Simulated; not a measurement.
**Trilayer P: surface electronic structure**

Wanted: the bands by layer, the work function or ionisation potential, and valence spectra of trilayer P.

Program: an electronic-structure code. Level of theory: DFT, PBEsol, plane-wave PAW, default files, scalar-relativistic. Results are calculated unless marked as measured.

**1. The starting structure**

The cell holds 12 atoms: 12 P. Cell: a = 4.379 Å, b = 3.316 Å, c = 27.615 Å, α = 90.0°, β = 90.0°, γ = 90.0°. It derives from P. How the cell was made: sheets cut from a layered crystal; 3 sheets. Regions: L1, 2 atoms (2 P); L2, 2 atoms (2 P); L3, 2 atoms (2 P); mid, 2 atoms (2 P); rest, 4 atoms (4 P). Vacuum lies along c.

**2. Relaxing the atoms**

Levels and vacuum steps follow bond lengths, so the atoms are relaxed first. A dispersion term is on, which sets the spacing of the sheets.

File input.yaml:

```yaml
crystal:
  lattice:
    - [4.3793, 0.0, 0.0]
    - [0.0, 3.3164, 0.0]
    - [0.0, 0.0, 27.61476816]
  atoms:
    - { symbol: P, position: [0.41932, 0.0, 0.728406194] }
    - { symbol: P, position: [0.08068, 0.5, 0.728406194] }
    - { symbol: P, position: [0.91932, 0.5, 0.651245735] }
    - { symbol: P, position: [0.58068, 0.0, 0.651245735] }
    - { symbol: P, position: [0.41932, 0.5, 0.538580229] }
    - { symbol: P, position: [0.08068, 0.0, 0.538580229] }
    - { symbol: P, position: [0.91932, 0.0, 0.461419771] }
    - { symbol: P, position: [0.58068, 0.5, 0.461419771] }
    - { symbol: P, position: [0.41932, 0.0, 0.348754265] }
    - { symbol: P, position: [0.08068, 0.5, 0.348754265] }
    - { symbol: P, position: [0.91932, 0.5, 0.271593806] }
    - { symbol: P, position: [0.58068, 0.0, 0.271593806] }
kpoints:
  mp_grid: { grid: [6, 6, 1] }
scf:
  occupations: { method: fermi_dirac, width: 0.02 }
  n_extra_bands: 11
hamiltonian:
  xc: pbesol
  pseudopotentials: { kind: paw }
  dispersion: d3bj
output:
  forces: true
  write_potential: true
  volumetric_format: []
relax:
  f_tol: 0.03
  max_steps: 45
```

On the command line:

```
dft run input.yaml --threads 4 --pin off --max-ram 10240MiB --backend cpu --events-out ev --progress --plain --runs-dir out
```

Numbers of over 12 decimals in the logs are rounded to 6 here.

The program printed:

```text
scf.n_extra_bands = 11 over 30 filled bands (N_el = 60.0): the run solves 41 bands
Engine: dft, x86_64-unknown-linux-gnu
Pseudopotentials: kind: paw
Pseudopotential: P, paw, valence charge 5, recommended cutoff 420 eV (normal), P.paw
Functional definition: PBEsol
  exchange = pbesol_x
  correlation = pbesol_c
Crystal: 12 atoms, lattice volume = 401.063 Å³
Basis set: ecut = 420 eV, 7893 PW (Γ), exchange–correlation on 60×48×384 points (8 copies of the dense FFT grid, shifted against one another)
Bands: 41, of which v1, the nominal top of the filled ones, is band 30 counted from 1 (29 counted from 0)
Symmetry: 8 space group operations
Space group: Pmna (ITA 53), of the structure as read, at distance tolerance 7.4e-5 Å
k-points: 16 of 36
Non-local potential: P, projectors of the file, l = 0: 2, l = 1: 2, l = 2: 2
PAW form: soft (Blöchl's): semilocal exchange-correlation on the pseudo side does not see the compensation charge
PAW frozen core: P, regenerated for the run's functional, and the local potential with it (the file was generated under x = pbe(κ = 0.804, μ = 0.219515), c = pbe(β = 0.066725))
PAW one-centre angular grid: P, 110 points (default); XC on 64 Gauss nodes
Initial density: superposition of atomic densities (neutral atoms: chi_scale 0, normalization atom), corrected by the library's trained network
Initial wavefunctions: pseudopotential atomic-orbital guess
Functional: x = pbesol(κ = 0.804, μ = 0.123457), c = pbesol(β = 0.046)
SCF iter   1: F=—  HF=-8883.200231 eV  |F-HF|=—  |Δ(HF+E_count)|=         —  Δρ=2.92e-3  dr2=1.74e-1  ethr=1.77e-3  ⟨swp⟩=10.8  Hψ=4196  notcnv=0  defer=1
preconditioner: auto → LDOS  [insulator: Δε(μ)=0.082 eV  Ē_g=8.769 eV  σ=0.020 eV  W_gap=0.77  n_scr=52 (ndim 8)  ℏωp=14.4 eV  f_vac=0.404  D(μ)=0.66/eV (n_scr^D=4)  ε∞_Penn≈3.7  β→1.0]
SCF iter   2: F=—  HF=-8883.218909 eV  |F-HF|=—  |Δ(HF+E_count)|=   1.87e-2  Δρ=2.73e-3  dr2=3.29e-1  ethr=2.90e-4  ⟨swp⟩=4.6  Hψ=1488  notcnv=0  defer=70
SCF iter   3: F=—  HF=-8883.182645 eV  |F-HF|=—  |Δ(HF+E_count)|=   3.63e-2  Δρ=4.98e-4  dr2=1.04e-2  ethr=2.90e-4  ⟨swp⟩=3.3  Hψ=995  notcnv=0  defer=70
SCF iter   4: F=—  HF=-8883.181862 eV  |F-HF|=—  |Δ(HF+E_count)|=   7.83e-4  Δρ=1.31e-4  dr2=3.37e-4  ethr=1.74e-5  ⟨swp⟩=3.1  Hψ=1027  notcnv=0  defer=71
SCF iter   5: F=—  HF=-8883.181823 eV  |F-HF|=—  |Δ(HF+E_count)|=   3.89e-5  Δρ=4.59e-5  dr2=2.63e-5  ethr=5.61e-7  ⟨swp⟩=2.1  Hψ=998  notcnv=0  defer=71
SCF iter   6: F=-8883.181820 eV  HF=-8883.181822 eV  |F-HF|=1.49e-6  |Δ(HF+E_count)|=   1.68e-6  Δρ=1.29e-5  dr2=2.06e-6  ethr=3.75e-8  ⟨swp⟩=13.1  Hψ=6717  notcnv=0
SCF 1 converged in 6 iterations: F = -8883.181820 eV  dr2 = 2.06e-6
  greatest PAW one-centre occupation: 0.807 electrons in one spin orbital (limit 2), on the P atom at site 7 (counted from 0), in its partial waves of l = 0
relax step   1: F+E_penalty+E_count = -8883.18182025 eV  Δ(F+E_penalty+E_count) = +0.000e0 eV  max|allowed force component| = 8.723e-2 eV/Å  Δτ_max = 0.0000 Å  (6 SCF iters, dr2 threshold 2.25e-5 eV, accepted)
Initial density: handed on by an earlier stage of this run
Initial wavefunctions: those handed on with the density
iter 1 solved again at ethr=4.58e-4 eV; its pass at ethr=3.10e-3 eV (dr2=2.75e-1 eV) is discarded
SCF iter   1: F=—  HF=-8883.323665 eV  |F-HF|=—  |Δ(HF+E_count)|=         —  Δρ=1.07e-2  dr2=2.75e-1  ethr=4.58e-4  ⟨swp⟩=1.4  Hψ=3708  notcnv=0  defer=37
preconditioner: auto → LDOS  [insulator: Δε(μ)=0.315 eV  Ē_g=8.800 eV  σ=0.020 eV  W_gap=0.52  n_scr=52 (ndim 8)  ℏωp=14.4 eV  f_vac=0.418  D(μ)=1.50/eV (n_scr^D=6)  ε∞_Penn≈3.7  β→1.0]
SCF iter   2: F=—  HF=-8883.303354 eV  |F-HF|=—  |Δ(HF+E_count)|=   2.03e-2  Δρ=2.54e-3  dr2=1.83e-1  ethr=4.58e-4  ⟨swp⟩=3.2  Hψ=1177  notcnv=0  defer=37
SCF iter   3: F=—  HF=-8883.291024 eV  |F-HF|=—  |Δ(HF+E_count)|=   1.23e-2  Δρ=1.68e-3  dr2=9.75e-2  ethr=3.05e-4  ⟨swp⟩=4.0  Hψ=1098  notcnv=0  defer=50
SCF iter   4: F=—  HF=-8883.281156 eV  |F-HF|=—  |Δ(HF+E_count)|=   9.87e-3  Δρ=6.28e-4  dr2=1.26e-2  ethr=1.62e-4  ⟨swp⟩=2.4  Hψ=789  notcnv=0  defer=69
SCF iter   5: F=—  HF=-8883.279580 eV  |F-HF|=—  |Δ(HF+E_count)|=   1.58e-3  Δρ=1.81e-4  dr2=1.01e-3  ethr=2.10e-5  ⟨swp⟩=2.9  Hψ=917  notcnv=0  defer=71
SCF iter   6: F=—  HF=-8883.279425 eV  |F-HF|=—  |Δ(HF+E_count)|=   1.54e-4  Δρ=3.78e-5  dr2=5.50e-5  ethr=1.69e-6  ⟨swp⟩=2.1  Hψ=964  notcnv=0  defer=71
SCF iter   7: F=—  HF=-8883.279489 eV  |F-HF|=—  |Δ(HF+E_count)|=   6.39e-5  Δρ=1.08e-5  dr2=2.65e-6  ethr=9.17e-8  ⟨swp⟩=2.2  Hψ=1015  notcnv=0  defer=74
SCF iter   8: F=—  HF=-8883.279489 eV  |F-HF|=—  |Δ(HF+E_count)|=   5.54e-8  Δρ=3.69e-6  dr2=1.23e-7  ethr=4.42e-9  ⟨swp⟩=2.4  Hψ=970  notcnv=0  defer=74
SCF iter   9: F=-8883.279489 eV  HF=-8883.279489 eV  |F-HF|=6.26e-9  |Δ(HF+E_count)|=   3.03e-8  Δρ=1.16e-6  dr2=1.13e-8  ethr=1.67e-10  ⟨swp⟩=10.9  Hψ=4930  notcnv=0
SCF 2 converged in 9 iterations: F = -8883.279489 eV  dr2 = 1.13e-8
  greatest PAW one-centre occupation: 0.808 electrons in one spin orbital (limit 2), on the P atom at site 7 (counted from 0), in its partial waves of l = 0
relax step   2: F+E_penalty+E_count = -8883.27948907 eV  Δ(F+E_penalty+E_count) = -9.767e-2 eV  max|allowed force component| = 7.670e-2 eV/Å  Δτ_max = 0.1950 Å  (9 SCF iters, accepted)
iter 1 solved again at ethr=4.10e-4 eV; its pass at ethr=3.10e-3 eV (dr2=2.46e-1 eV) is discarded
SCF iter   1: F=—  HF=-8883.336113 eV  |F-HF|=—  |Δ(HF+E_count)|=         —  Δρ=1.06e-2  dr2=2.46e-1  ethr=4.10e-4  ⟨swp⟩=1.5  Hψ=3729  notcnv=0  defer=45
preconditioner: auto → LDOS  [insulator: Δε(μ)=0.106 eV  Ē_g=8.819 eV  σ=0.020 eV  W_gap=0.51  n_scr=52 (ndim 8)  ℏωp=14.4 eV  f_vac=0.432  D(μ)=1.53/eV (n_scr^D=6)  ε∞_Penn≈3.7  β→1.0]
SCF iter   2: F=—  HF=-8883.310348 eV  |F-HF|=—  |Δ(HF+E_count)|=   2.58e-2  Δρ=2.20e-3  dr2=1.10e-1  ethr=4.10e-4  ⟨swp⟩=3.1  Hψ=1135  notcnv=0  defer=45
SCF iter   3: F=—  HF=-8883.307927 eV  |F-HF|=—  |Δ(HF+E_count)|=   2.42e-3  Δρ=1.67e-3  dr2=1.12e-1  ethr=1.84e-4  ⟨swp⟩=4.1  Hψ=1149  notcnv=0  defer=77
SCF iter   4: F=—  HF=-8883.296480 eV  |F-HF|=—  |Δ(HF+E_count)|=   1.14e-2  Δρ=6.55e-4  dr2=1.44e-2  ethr=1.84e-4  ⟨swp⟩=2.1  Hψ=715  notcnv=0  defer=77
SCF iter   5: F=—  HF=-8883.294642 eV  |F-HF|=—  |Δ(HF+E_count)|=   1.84e-3  Δρ=1.75e-4  dr2=1.04e-3  ethr=2.40e-5  ⟨swp⟩=2.9  Hψ=883  notcnv=0  defer=78
SCF iter   6: F=—  HF=-8883.294498 eV  |F-HF|=—  |Δ(HF+E_count)|=   1.44e-4  Δρ=3.48e-5  dr2=3.93e-5  ethr=1.74e-6  ⟨swp⟩=2.1  Hψ=989  notcnv=0  defer=78
SCF iter   7: F=—  HF=-8883.294562 eV  |F-HF|=—  |Δ(HF+E_count)|=   6.45e-5  Δρ=1.21e-5  dr2=2.56e-6  ethr=6.56e-8  ⟨swp⟩=2.2  Hψ=1062  notcnv=0  defer=81
SCF iter   8: F=—  HF=-8883.294562 eV  |F-HF|=—  |Δ(HF+E_count)|=   1.19e-8  Δρ=3.39e-6  dr2=2.04e-7  ethr=4.27e-9  ⟨swp⟩=2.0  Hψ=902  notcnv=0  defer=81
SCF iter   9: F=-8883.294562 eV  HF=-8883.294562 eV  |F-HF|=2.21e-8  |Δ(HF+E_count)|=   2.97e-8  Δρ=1.11e-6  dr2=2.71e-8  ethr=1.67e-10  ⟨swp⟩=11.0  Hψ=4837  notcnv=0
SCF 3 converged in 9 iterations: F = -8883.294562 eV  dr2 = 2.71e-8
  greatest PAW one-centre occupation: 0.809 electrons in one spin orbital (limit 2), on the P atom at site 7 (counted from 0), in its partial waves of l = 0
relax step   3: F+E_penalty+E_count = -8883.29456230 eV  Δ(F+E_penalty+E_count) = -1.507e-2 eV  max|allowed force component| = 9.532e-2 eV/Å  Δτ_max = 0.1948 Å  (9 SCF iters, accepted)
SCF iter   1: F=—  HF=-8883.307821 eV  |F-HF|=—  |Δ(HF+E_count)|=         —  Δρ=3.29e-3  dr2=2.32e-2  ethr=3.76e-4  ⟨swp⟩=5.8  Hψ=2175  notcnv=0  defer=75
preconditioner: auto → LDOS  [insulator: Δε(μ)=0.181 eV  Ē_g=8.821 eV  σ=0.020 eV  W_gap=0.51  n_scr=52 (ndim 8)  ℏωp=14.4 eV  f_vac=0.425  D(μ)=1.45/eV (n_scr^D=6)  ε∞_Penn≈3.7  β→1.0]
SCF iter   2: F=—  HF=-8883.305071 eV  |F-HF|=—  |Δ(HF+E_count)|=   2.75e-3  Δρ=6.98e-4  dr2=1.11e-2  ethr=3.86e-5  ⟨swp⟩=3.3  Hψ=1436  notcnv=0  defer=77
SCF iter   3: F=—  HF=-8883.304974 eV  |F-HF|=—  |Δ(HF+E_count)|=   9.73e-5  Δρ=5.81e-4  dr2=1.29e-2  ethr=1.86e-5  ⟨swp⟩=3.5  Hψ=1173  notcnv=0  defer=77
SCF iter   4: F=—  HF=-8883.303537 eV  |F-HF|=—  |Δ(HF+E_count)|=   1.44e-3  Δρ=2.14e-4  dr2=1.45e-3  ethr=1.86e-5  ⟨swp⟩=2.2  Hψ=703  notcnv=0  defer=77
SCF iter   5: F=—  HF=-8883.303417 eV  |F-HF|=—  |Δ(HF+E_count)|=   1.20e-4  Δρ=4.17e-5  dr2=6.13e-5  ethr=2.41e-6  ⟨swp⟩=2.1  Hψ=840  notcnv=0  defer=77
SCF iter   6: F=-8883.303407 eV  HF=-8883.303409 eV  |F-HF|=1.97e-6  |Δ(HF+E_count)|=   8.13e-6  Δρ=8.30e-6  dr2=2.22e-6  ethr=1.17e-8  ⟨swp⟩=11.6  Hψ=6330  notcnv=0
SCF 4 converged in 6 iterations: F = -8883.303407 eV  dr2 = 2.22e-6
relax step   4: F+E_penalty+E_count = -8883.30340725 eV  Δ(F+E_penalty+E_count) = -8.845e-3 eV  max|allowed force component| = 1.165e-2 eV/Å  Δτ_max = 0.0595 Å  (6 SCF iters, dr2 threshold 7.02e-6 eV, accepted)
iter 1 solved again at ethr=3.72e-9 eV; its pass at ethr=3.10e-3 eV (dr2=2.23e-6 eV) is discarded
SCF iter   1: F=—  HF=-8883.303413 eV  |F-HF|=—  |Δ(HF+E_count)|=         —  Δρ=8.32e-6  dr2=2.23e-6  ethr=3.72e-9  ⟨swp⟩=1.0  Hψ=1696  notcnv=0  defer=77
preconditioner: auto → LDOS  [insulator: Δε(μ)=0.178 eV  Ē_g=8.821 eV  σ=0.020 eV  W_gap=0.51  n_scr=52 (ndim 8)  ℏωp=14.4 eV  f_vac=0.426  D(μ)=1.46/eV (n_scr^D=6)  ε∞_Penn≈3.7  β→1.0]
SCF iter   2: F=—  HF=-8883.303410 eV  |F-HF|=—  |Δ(HF+E_count)|=   2.86e-6  Δρ=1.52e-5  dr2=8.95e-6  ethr=3.71e-9  ⟨swp⟩=2.7  Hψ=996  notcnv=0  defer=77
SCF iter   3: F=-8883.303409 eV  HF=-8883.303409 eV  |F-HF|=7.20e-8  |Δ(HF+E_count)|=   1.18e-6  Δρ=1.67e-6  dr2=7.75e-8  ethr=1.67e-10  ⟨swp⟩=10.7  Hψ=5526  notcnv=0
SCF 5 converged in 3 iterations: F = -8883.303409 eV  dr2 = 7.75e-8
relax step   5: F+E_penalty+E_count = -8883.30340892 eV  Δ(F+E_penalty+E_count) = -1.673e-6 eV  max|allowed force component| = 1.164e-2 eV/Å  Δτ_max = 0.0000 Å  (3 SCF iters, accepted)
NSCF: frozen V_eff on 16 k-points
the band table was solved once a step of the walk had ended and its energy, with any forces and stress, was formed, with the checks that follow a solve (4427 applications of the Hamiltonian). They found nothing against the state; the energy, forces and stress were not computed again (output.eigenvalues in the input reference)
SCF converged after 3 iterations
Free energy (F): -8883.303409 eV
Harris-Foulkes:  -8883.303409 eV  (|F-HF|=7.20e-8)
Internal energy: -8883.301715 eV  (E = F + TS)
E sigma→0 (E₀):  -8883.302562 eV
Entropy (-TS):   -0.001694 eV (-0.141 meV/atom)
Fermi energy:    2.319550 eV
--- Per-component energies (eV) ---
  E_band       = -265.095650
  E_kinetic    = 841.174110
  E_local      = -24020.540286  (includes V_loc(G=0)·N_el)
  E_nonlocal   = 408.984880
  E_hartree    = 11661.660460
  E_xc         = -730.519922
  E_vxc        = -726.368698  (∫ρ·V_xc dr)
  E_paw        = -6649.340157  (= ΣΔE_a)
  E_vpaw       = -91.699137  (= ΣTr[D̂ρ^β])
  E_aug_tail   = 0.000037  (compensation charges beyond the density's cutoff)
  E_ewald      = 9607.915208
  E_disp       = -3.189197  (pairwise vdW)
  E_core_change = 0.553153  (= ΣΔE_core)
  E_smearing   = -0.001694  (= −TS)
  E_closure    = -0.000000  (closes the sum)
  Σ components = -8883.303409   (vs F -8883.303409, Δ=0.00e0)
--- Forces (eV/Å), atoms counted from 1 ---
  atom   1  P      0.00067286    -0.00000000    -0.00043026
  atom   2  P     -0.00067286     0.00000000    -0.00043026
  atom   3  P      0.00249323     0.00000000     0.00733793
  atom   4  P     -0.00249323     0.00000000     0.00733793
  atom   5  P      0.01164445     0.00000000    -0.00512299
  atom   6  P     -0.01164445     0.00000000    -0.00512299
  atom   7  P      0.01164445     0.00000000     0.00512299
  atom   8  P     -0.01164445     0.00000000     0.00512299
  atom   9  P      0.00249323     0.00000000    -0.00733793
  atom  10  P     -0.00249323     0.00000000    -0.00733793
  atom  11  P      0.00067286    -0.00000000     0.00043026
  atom  12  P     -0.00067286     0.00000000     0.00043026
  max |Σ_I F_I| component: 2.78e-17 eV/Å
--- Band table (eV; the first three rows and the last of 16) ---
  k-point 0: bands = [... 26 lower, 0.4855, 0.9516, 1.8622, 2.6224, 2.6822, 2.9064, 3.1372, 3.2876, ... 7 higher]
  k-point 1: bands = [... 26 lower, 0.6551, 1.1219, 1.7498, 2.1425, 2.9147, 3.1821, 3.3203, 3.8173, ... 7 higher]
  k-point 2: bands = [... 26 lower, 0.3805, 0.5608, 0.7200, 0.7787, 2.3206, 2.4066, 2.8600, 3.6172, ... 7 higher]
  k-point 15: bands = [... 26 lower, 0.2375, 0.2375, 0.5131, 0.5131, 4.1016, 4.1016, 4.4196, 4.4196, ... 7 higher]
--- Relaxed structure (5 steps of the walk, 5 accepted, 0 SCFs on fresh bases) ---
  F+E_penalty+E_count = -8883.30340892 eV   max|allowed force component| = 1.164e-2 eV/Å
  atoms:
    - { symbol: P, position: [0.418949, 0, 0.716386] }
    - { symbol: P, position: [0.081051, 0.5, 0.716386] }
    - { symbol: P, position: [0.920187, 0.5, 0.639356] }
    - { symbol: P, position: [0.579813, 0, 0.639356] }
    - { symbol: P, position: [0.420316, 0.5, 0.538552] }
    - { symbol: P, position: [0.079684, 0, 0.538552] }
    - { symbol: P, position: [0.920316, 0, 0.461448] }
    - { symbol: P, position: [0.579684, 0.5, 0.461448] }
    - { symbol: P, position: [0.420187, 0, 0.360644] }
    - { symbol: P, position: [0.079813, 0.5, 0.360644] }
    - { symbol: P, position: [0.918949, 0.5, 0.283614] }
    - { symbol: P, position: [0.581051, 0, 0.283614] }
```

Elapsed: 25 s, on 4 threads of Intel Xeon Platinum 8488C (Sapphire Rapids), shared host; peak memory 0.93 GiB.

Relaxation path:

| step | energy less that of the first step (eV) | largest force component (eV/Å) |
| --- | --- | --- |
| 1 | 0.0000 | 0.0872 |
| 2 | -0.0977 | 0.0767 |
| 3 | -0.1127 | 0.0953 |
| 4 | -0.1216 | 0.0117 |
| 5 | -0.1216 | 0.0116 |

Forces are held to the 8 operations that the run works with; a distortion that breaks them can't arise in this run.

The atoms that moved most (Å):

| atom | dx | dy | dz | length |
| --- | --- | --- | --- | --- |
| P11 | -0.002 | 0.000 | 0.332 | 0.332 |
| P12 | 0.002 | 0.000 | 0.332 | 0.332 |
| P1 | -0.002 | 0.000 | -0.332 | 0.332 |
| P2 | 0.002 | 0.000 | -0.332 | 0.332 |
| P4 | -0.004 | 0.000 | -0.328 | 0.328 |
| P3 | 0.004 | 0.000 | -0.328 | 0.328 |
| P9 | 0.004 | 0.000 | 0.328 | 0.328 |
| P10 | -0.004 | 0.000 | 0.328 | 0.328 |

The relaxed structure:

```cif
data_structure
_symmetry_space_group_name_H-M 'P 1'
_symmetry_Int_Tables_number 1
_cell_length_a 4.3793
_cell_length_b 3.3164
_cell_length_c 27.6148
_cell_angle_alpha 90.000
_cell_angle_beta 90.000
_cell_angle_gamma 90.000
_cell_volume 401.06
loop_
_atom_site_label
_atom_site_type_symbol
_atom_site_fract_x
_atom_site_fract_y
_atom_site_fract_z
_atom_site_occupancy
P1 P 0.41895 0.00000 0.71639 1
P2 P 0.08105 0.50000 0.71639 1
P3 P 0.92019 0.50000 0.63936 1
P4 P 0.57981 0.00000 0.63936 1
P5 P 0.42032 0.50000 0.53855 1
P6 P 0.07968 0.00000 0.53855 1
P7 P 0.92032 0.00000 0.46145 1
P8 P 0.57968 0.50000 0.46145 1
P9 P 0.42019 0.00000 0.36064 1
P10 P 0.07981 0.50000 0.36064 1
P11 P 0.91895 0.50000 0.28361 1
P12 P 0.58105 0.00000 0.28361 1
```

Numbers from this step:

- free energy: -8883.3034 eV
- energy at zero smearing: -8883.3026 eV
- smearing term TS: 0.001694 eV
- Fermi energy: 2.320 eV
- symmetry operations: 8
- work function, upper face: 4.571 eV
- work function, lower face: 4.571 eV

The relaxation ends 10 meV an atom lower, with a largest force component of 0.012 eV/Å.

[end of part 1 of 3]

[Logs are printed without paths, hosts, clocks, repeated set-up lines and the standing remarks that a program may print on its own settings, such as how far it seeks lower states.]

[Hosts, paths, dates, database ids (printed as entryN), source tags and the programs' standing remarks are cut or masked in the printed files.]

[Maps of the electrostatic potential energy from the program leave out the sawtooth potential of an applied field or a dipole correction, so their vacuum need not be flat; work functions include it.]
